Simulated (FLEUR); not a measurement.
Entries from a set of simulations; values are calculated unless marked as measured.

**Magnetic state of GdRh from several starts**

It takes space group Pm-3m (No. 221, cubic). Conventional cell: a = 3.435 Å, b = 3.435 Å, c = 3.435 Å, α = 90.00°, β = 90.00°, γ = 90.00°. Gd has 8 Rh at 2.97 Å nearest. Rh has 8 Gd at 2.97 Å nearest. Farther neighbours are not listed.

* method: PBE with U = 5.5 eV, J = 0.7 eV on Gd f; all-electron FLAPW, Dirac cores, scalar-relativistic bands (and 1 further level or step)
* program: FLEUR MaX-R8.1
* settings of one run: kmax 3.6 1/bohr, gmax 10.8 1/bohr, muffin tin radii Gd: 2.74, Rh: 2.74 bohr, lmax Gd: [10, 8], Rh: [10, 8], hist occupations, smearing width 0.03 eV, mixer Anderson, mixing 0.05, max iterations 130, stop 0.0001 me/bohr³, collinear spin, 8×8×8 k-mesh, double counting FLL, mesh matched on, seeded occupations whole cubic f orbitals, Hund's first rule, starting moments 7 0 μB
* cost: 5 runs, 3.3 min in all on 4 MPI ranks of Intel Xeon 6975P-C (Granite Rapids), shared host (the runs of this entry)
* notes: The run is spin-polarised, with a total moment of 7.27 μB a cell. This is the lowest of 3 finished starts, no proof of the ground state.
* lowest state found: ferromagnetic (initial ferro +)
* largest site spin moment: 7.12 μB
* next finished state: antiferromagnetic, 5.79 meV a seeded atom higher
* orbital moment on the atom of largest spin, along its spin (spin–orbit run): -0.00104 μB
* spin plus orbital moment: Gd 7.11 μB

The lowest state found is ferromagnetic, reached from the start ferro +, with moments up to 7.12 μB. The next finished state costs 5.8 meV a seeded atom.

[Hosts, paths, dates, database ids (printed as entryN), source tags and the programs' standing remarks are cut or masked in the printed files.]

[Where a cell is said to come from a database of computed structures, the database is the Materials Project.]
